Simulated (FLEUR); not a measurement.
# Magnetic state of MnGe from several starts

Aim: find out whether MnGe carries moments, and which collinear order costs least.

Main program and level: FLEUR MaX-R8.1; PBE; all-electron FLAPW, Dirac cores, scalar-relativistic bands.

Experimental background.

“Magnetic ground state and spin fluctuations in MnGe chiral magnet as studied by Muon Spin Rotation” (2016, arxiv:1602.01756) quotes from earlier work for MnGe, B20 cubic (same polycrystalline sample, earlier work, 10 K): moment (ordered moment per Mn in the helical state) 1.83 μB [Ordered moment of the long-period helix at 10 K, from earlier neutron data; the …].

Most raw output is cut from this account.

**1. Set-up**

The structure is cubic, space group P2_13 (No. 198). Conventional cell: a = 4.725 Å, b = 4.725 Å, c = 4.725 Å, α = 90.00°, β = 90.00°, γ = 90.00°. Mn has 7 Ge at 2.41 to 2.65 Å nearest. Nearest to Ge lie 7 Mn at 2.41 to 2.65 Å. Farther neighbours are not listed.

As a file:

```cif
data_structure
_symmetry_space_group_name_H-M 'P 1'
_symmetry_Int_Tables_number 1
_cell_length_a 4.7250
_cell_length_b 4.7250
_cell_length_c 4.7250
_cell_angle_alpha 90.000
_cell_angle_beta 90.000
_cell_angle_gamma 90.000
_cell_volume 105.49
loop_
_atom_site_label
_atom_site_type_symbol
_atom_site_fract_x
_atom_site_fract_y
_atom_site_fract_z
_atom_site_occupancy
Mn1 Mn 0.63711 0.13711 0.36289 1
Mn2 Mn 0.13711 0.36289 0.63711 1
Mn3 Mn 0.36289 0.63711 0.13711 1
Mn4 Mn 0.86289 0.86289 0.86289 1
Ge5 Ge 0.34236 0.84236 0.65764 1
Ge6 Ge 0.84236 0.65764 0.34236 1
Ge7 Ge 0.65764 0.34236 0.84236 1
Ge8 Ge 0.15764 0.15764 0.15764 1
```

The cell comes from a database of computed structures and need not be the stable phase.

**2. Start 1: ferro ++++**

The parallel start is the test of whether parallel moments hold.

inpgen writes inp.xml from crystal.txt; cutoffs, mixing, functional, smearing and local orbitals are then set in the file. The k list default-1 (kpts.xml, not shown) is a Γ-centred 8×8×8 mesh; where the ranks do not divide the number of points, some are split in two of half the weight.

The input, inp.xml:

```
<?xml version="1.0" encoding="UTF-8" standalone="no"?>
<fleurInput fleurInputVersion="0.39">
   <comment>
      MnGe
   </comment>
   <calculationSetup>
      <cutoffs Kmax="3.69" Gmax="11.1" GmaxXC="11.1" numbands="0"/>
      <scfLoop itmax="90" minDistance="0.00002" maxIterBroyd="15" imix="Anderson" alpha="0.05" precondParam="0.0" spinf="2.0" sdNocoIR="T"/>
      <coreElectrons ctail="T" frcor="F" kcrel="0" coretail_lmax="0"/>
      <xcFunctional name="pbe" relativisticCorrections="F"/>
      <magnetism jspins="2"/>
      <soc l_soc="F" theta="0.0" phi="0.0" spav="F"/>
      <expertModes spex="0" secvar="F"/>
      <geometryOptimization l_f="F" forcealpha="1.0" forcemix="BFGS" epsdisp="0.00001" epsforce="0.00001"/>
      <ldaU l_linMix="F" mixParam="0.05" spinf="1.0"/>
   </calculationSetup>
   <cell>
      <bzIntegration valenceElectrons="116.0" mode="hist" fermiSmearingEnergy="0.00183747">
         <kPointListSelection listName="default-1"/>
         <xi:include xmlns:xi="http://www.w3.org/2001/XInclude" href="kpts.xml"> </xi:include>
      </bzIntegration>
      <xi:include xmlns:xi="http://www.w3.org/2001/XInclude" href="sym.xml"> </xi:include>
      <bulkLattice scale="1.0">
         <bravaisMatrix>
            <row-1>    8.9289617212969397     0.0000000000000000     0.0000000000000000</row-1>
            <row-2>    0.0000000000000000     8.9289617212969397     0.0000000000000000</row-2>
            <row-3>    0.0000000000000000     0.0000000000000000     8.9289617212969397</row-3>
         </bravaisMatrix>
      </bulkLattice>
   </cell>
   <atomSpecies>
      <species name="Manganese 3.501" element="Mn" atomicNumber="25">
         <mtSphere radius="2.22" gridPoints="735" logIncrement="0.016"/>
         <atomicCutoffs lmax="8" lnonsphr="6"/>
         <electronConfig flipSpins="F">
            <coreConfig>(1s1/2) (2s1/2) (2p1/2) (2p3/2)</coreConfig>
            <valenceConfig>(3s1/2) (3p1/2) (3p3/2) (4s1/2) (3d3/2) (3d5/2)</valenceConfig>
            <stateOccupation state="(3d3/2)" spinUp="1.2505" spinDown="0.7495"/>
            <stateOccupation state="(3d5/2)" spinUp="3.0" spinDown="0.0"/>
         </electronConfig>
         <energyParameters s="4" p="4" d="3" f="4"/>
         <lo type="SCLO" l="0" n="3" eDeriv="0"/>
         <lo type="SCLO" l="1" n="3" eDeriv="0"/>
      </species>
      <species name="Germanium (Ge)" element="Ge" atomicNumber="32">
         <mtSphere radius="2.22" gridPoints="735" logIncrement="0.017"/>
         <atomicCutoffs lmax="8" lnonsphr="6"/>
         <electronConfig flipSpins="F">
            <coreConfig>(1s1/2) (2s1/2) (2p1/2) (2p3/2) (3s1/2) (3p1/2) (3p3/2)</coreConfig>
            <valenceConfig>(4s1/2) (3d3/2) (3d5/2) (4p1/2) (4p3/2)</valenceConfig>
            <stateOccupation state="(4p1/2)" spinUp="0.333333" spinDown="0.333333"/>
            <stateOccupation state="(4p3/2)" spinUp="0.666667" spinDown="0.666667"/>
         </electronConfig>
         <energyParameters s="4" p="4" d="3" f="4"/>
      </species>
   </atomSpecies>
   <atomGroups>
      <atomGroup species="Manganese 3.501">
         <relPos label="                   1">-.3628881800 .1371118200 .3628881800</relPos>
         <relPos label="                   2">.1371118200 .3628881800 -.3628881800</relPos>
         <relPos label="                   3">.3628881800 -.3628881800 .1371118200</relPos>
         <relPos label="                   4">-.1371118200 -.1371118200 -.1371118200</relPos>
         <force calculate="T" relaxXYZ="TTT"/>
      </atomGroup>
      <atomGroup species="Germanium (Ge)">
         <relPos label="                   5">.3423633700 -.1576366300 -.3423633700</relPos>
         <relPos label="                   6">-.1576366300 -.3423633700 .3423633700</relPos>
         <relPos label="                   7">-.3423633700 .3423633700 -.1576366300</relPos>
         <relPos label="                   8">.1576366300 .1576366300 .1576366300</relPos>
         <force calculate="T" relaxXYZ="TTT"/>
      </atomGroup>
   </atomGroups>
   <output dos="F" band="F" slice="F">
      <bandDOS minEnergy="-.5*Htr" maxEnergy="0.5*Htr" sigma="0.015" storeEVData="T"/>
      <plotting iplot="0" polar="F">
         <plot TwoD="T" vec1="  1.0  0.0  0.0" vec2="  0.0  1.0  0.0" vec3="  0.0  0.0  1.0" zero="  0.0  0.0  0.0" file="plot"/>
      </plotting>
      <moessbauerParams electricFieldGradient="F" isomerShift="F" coreHyperfine="F" valenceHyperfine="F"/>
   </output>
</fleurInput>
```

The input, crystal.txt:

```
MnGe
&input film=F cartesian=F /
4.72500306000  0.00000000000  0.00000000000
0.00000000000  4.72500306000  0.00000000000
0.00000000000  0.00000000000  4.72500306000
1.8897261246
1.0 1.0 1.0

8
25 0.63711182000  0.13711182000  0.36288818000 : 3.501
25 0.13711182000  0.36288818000  0.63711182000 : 3.501
25 0.36288818000  0.63711182000  0.13711182000 : 3.501
25 0.86288818000  0.86288818000  0.86288818000 : 3.501
32 0.34236337000  0.84236337000  0.65763663000
32 0.84236337000  0.65763663000  0.34236337000
32 0.65763663000  0.34236337000  0.84236337000
32 0.15763663000  0.15763663000  0.15763663000

&kpt div1=8 div2=8 div3=8 gamma=T /
```

On the command line:

```
$ OMP_NUM_THREADS=1 inpgen -f crystal.txt > inpgen.log  # inp.xml is then edited as shown
$ OMP_NUM_THREADS=1 mpirun -n 4 fleur_MPI > fleur.log
```

Wall time 5.5 min (4 MPI ranks of Arm Neoverse V1, shared host); peak memory 0.38 GiB.

Spin moment in the muffin-tin sphere by atom:

| atom | spin moment in the muffin-tin sphere (μB) |
| --- | --- |
| Mn1 | 2.13 |
| Mn2 | 2.13 |
| Mn3 | 2.13 |
| Mn4 | 2.13 |
| Ge5 | -0.12 |
| Ge6 | -0.12 |
| Ge7 | -0.12 |
| Ge8 | -0.12 |

Read from the output:

| Item | Value |
| --- | --- |
| free energy | -354590.8035 eV |
| program's band gap on this mesh (in a metal only a level spacing) | 0 eV |
| magnetization | 7.938 μB |
| final state | ferromagnetic, with opposed induced moments |

After 25 cycles the largest moment stands at 2.13 μB.

**3. Start 2: antiferro ++--**

Another pattern of signs weighs the neighbour shells otherwise.

inp.xml: that of step 2 with these lines changed.

```diff
@@ -44,2 +44,15 @@
       </species>
+      <species name="Manganese -3.501" element="Mn" atomicNumber="25">
+         <mtSphere radius="2.22" gridPoints="735" logIncrement="0.016"/>
+         <atomicCutoffs lmax="8" lnonsphr="6"/>
+         <electronConfig flipSpins="F">
+            <coreConfig>(1s1/2) (2s1/2) (2p1/2) (2p3/2)</coreConfig>
+            <valenceConfig>(3s1/2) (3p1/2) (3p3/2) (4s1/2) (3d3/2) (3d5/2)</valenceConfig>
+            <stateOccupation state="(3d3/2)" spinUp="0.7495" spinDown="1.2505"/>
+            <stateOccupation state="(3d5/2)" spinUp="0.0" spinDown="3.0"/>
+         </electronConfig>
+         <energyParameters s="4" p="4" d="3" f="4"/>
+         <lo type="SCLO" l="0" n="3" eDeriv="0"/>
+         <lo type="SCLO" l="1" n="3" eDeriv="0"/>
+      </species>
       <species name="Germanium (Ge)" element="Ge" atomicNumber="32">
@@ -60,2 +73,5 @@
          <relPos label="                   2">.1371118200 .3628881800 -.3628881800</relPos>
+         <force calculate="T" relaxXYZ="TTT"/>
+      </atomGroup>
+      <atomGroup species="Manganese -3.501">
          <relPos label="                   3">.3628881800 -.3628881800 .1371118200</relPos>
@@ -67,2 +83,5 @@
          <relPos label="                   6">-.1576366300 -.3423633700 .3423633700</relPos>
+         <force calculate="T" relaxXYZ="TTT"/>
+      </atomGroup>
+      <atomGroup species="Germanium (Ge)">
          <relPos label="                   7">-.3423633700 .3423633700 -.1576366300</relPos>
```

crystal.txt: that of step 2 with these lines changed.

```diff
@@ -11,4 +11,4 @@
 25 0.13711182000  0.36288818000  0.63711182000 : 3.501
-25 0.36288818000  0.63711182000  0.13711182000 : 3.501
-25 0.86288818000  0.86288818000  0.86288818000 : 3.501
+25 0.36288818000  0.63711182000  0.13711182000 : -3.501
+25 0.86288818000  0.86288818000  0.86288818000 : -3.501
 32 0.34236337000  0.84236337000  0.65763663000
```

Run time: 27 min. Hardware: 4 MPI ranks; peak memory 0.93 GiB.

Spin moment in the muffin-tin sphere by atom:

```
atom  spin moment in the muffin-tin sphere (μB)
 Mn1                                       1.85
 Mn2                                       1.85
 Mn3                                      -1.85
 Mn4                                      -1.85
 Ge5                                       0.00
 Ge6                                       0.00
 Ge7                                       0.00
 Ge8                                       0.00
```

Numbers from this step:

```
free energy                                                       : -354590.3921 eV
program's band gap on this mesh (in a metal only a level spacing) : 1.55e-6 eV
magnetization                                                     : 0 μB
final state                                                       : antiferromagnetic
```

It lies 103 meV a seeded atom over the first start, and its largest moment is 1.85 μB against 2.13 μB.

**4. Ranking**

Free energies are divided by the number of seeded atoms.

Orders:

```csv
start,final state,typed order kept,energy over the lowest (meV a seeded atom),largest sphere moment (μB),net moment (μB a primitive cell),mesh matched,CPU time (s)
ferro ++++,"ferromagnetic, with opposed induced moments",yes,0,2.126,7.938,yes,1310
antiferro ++--,antiferromagnetic,yes,102.8,1.85,0,yes,6562
```

**5. Spin–orbit coupling, moments along [001]**

Spin–orbit coupling ties the spins to the lattice and lets orbital moments form.

A new self-consistent run of the start ferro ++++, with the moments along z.

inp.xml: that of step 2 with these lines changed.

```diff
@@ -6,3 +6,3 @@
    <calculationSetup>
-      <cutoffs Kmax="3.69" Gmax="11.1" GmaxXC="11.1" numbands="0"/>
+      <cutoffs Kmax="3.69" Gmax="11.1" GmaxXC="11.1" numbands="276"/>
       <scfLoop itmax="90" minDistance="0.00002" maxIterBroyd="15" imix="Anderson" alpha="0.05" precondParam="0.0" spinf="2.0" sdNocoIR="T"/>
@@ -11,3 +11,3 @@
       <magnetism jspins="2"/>
-      <soc l_soc="F" theta="0.0" phi="0.0" spav="F"/>
+      <soc l_soc="T" theta="0.0" phi="0.0" spav="F"/>
       <expertModes spex="0" secvar="F"/>
@@ -59,5 +59,8 @@
          <relPos label="                   1">-.3628881800 .1371118200 .3628881800</relPos>
+         <relPos label="                   4">-.1371118200 -.1371118200 -.1371118200</relPos>
+         <force calculate="T" relaxXYZ="TTT"/>
+      </atomGroup>
+      <atomGroup species="Manganese 3.501">
          <relPos label="                   2">.1371118200 .3628881800 -.3628881800</relPos>
          <relPos label="                   3">.3628881800 -.3628881800 .1371118200</relPos>
-         <relPos label="                   4">-.1371118200 -.1371118200 -.1371118200</relPos>
          <force calculate="T" relaxXYZ="TTT"/>
@@ -66,5 +69,8 @@
          <relPos label="                   5">.3423633700 -.1576366300 -.3423633700</relPos>
+         <relPos label="                   8">.1576366300 .1576366300 .1576366300</relPos>
+         <force calculate="T" relaxXYZ="TTT"/>
+      </atomGroup>
+      <atomGroup species="Germanium (Ge)">
          <relPos label="                   6">-.1576366300 -.3423633700 .3423633700</relPos>
          <relPos label="                   7">-.3423633700 .3423633700 -.1576366300</relPos>
-         <relPos label="                   8">.1576366300 .1576366300 .1576366300</relPos>
          <force calculate="T" relaxXYZ="TTT"/>
```

crystal.txt: that of step 2 with these lines changed.

```diff
@@ -18,2 +18,3 @@
 
+&soc 0.0000000 0.0000000 /
 &kpt div1=8 div2=8 div3=8 gamma=T /
```

Run time: 1.6 h. Hardware: 4 MPI ranks; peak memory 3.8 GiB.

The run was cut off at its time limit.

After 22 cycles the density distance stands at 1.5e-4 me/bohr³, still falling.

**6. What came out**

```
lowest state found       : ferromagnetic (typed ferro ++++)
largest site spin moment : 2.13 μB
next finished state      : antiferromagnetic, 103 meV a seeded atom higher
```

The lowest state found is ferromagnetic, reached from the start ferro ++++, with moments up to 2.13 μB. The next finished state costs 103 meV a seeded atom. The self-consistent run with spin–orbit coupling gave no result. Only 2 starts were tried; other patterns of signs, canted and longer-period orders were not. With 4 seeded atoms in the first cell, sign patterns within that cell may remain untried. Computed site moments are spin alone, inside the muffin-tin sphere; measured ones also hold the orbital part and what lies outside the sphere, and fluctuations can lower them.

Comparison with the measured values:

| quantity | measured | PBE |
| --- | --- | --- |
| moment (Mn) (μB) | 1.83 | 2.13 (+16.2 %) |

Measured values from arxiv:1602.01756 (2016).

Verdict: The moment is off by +16.2 %. No cell relaxation is part of this session.

[Logs and program files are shortened in this print: banners, set-up blocks, solver, clock and traceback lines can be left out without a mark of their own.]

[Logs are printed without paths, hosts, clocks, repeated set-up lines and the standing remarks that a program may print on its own settings, such as how far it seeks lower states.]

[Hosts, paths, dates, database ids (printed as entryN), source tags and the programs' standing remarks are cut or masked in the printed files.]

[Where a cell is said to come from a database of computed structures, the database is the Materials Project.]
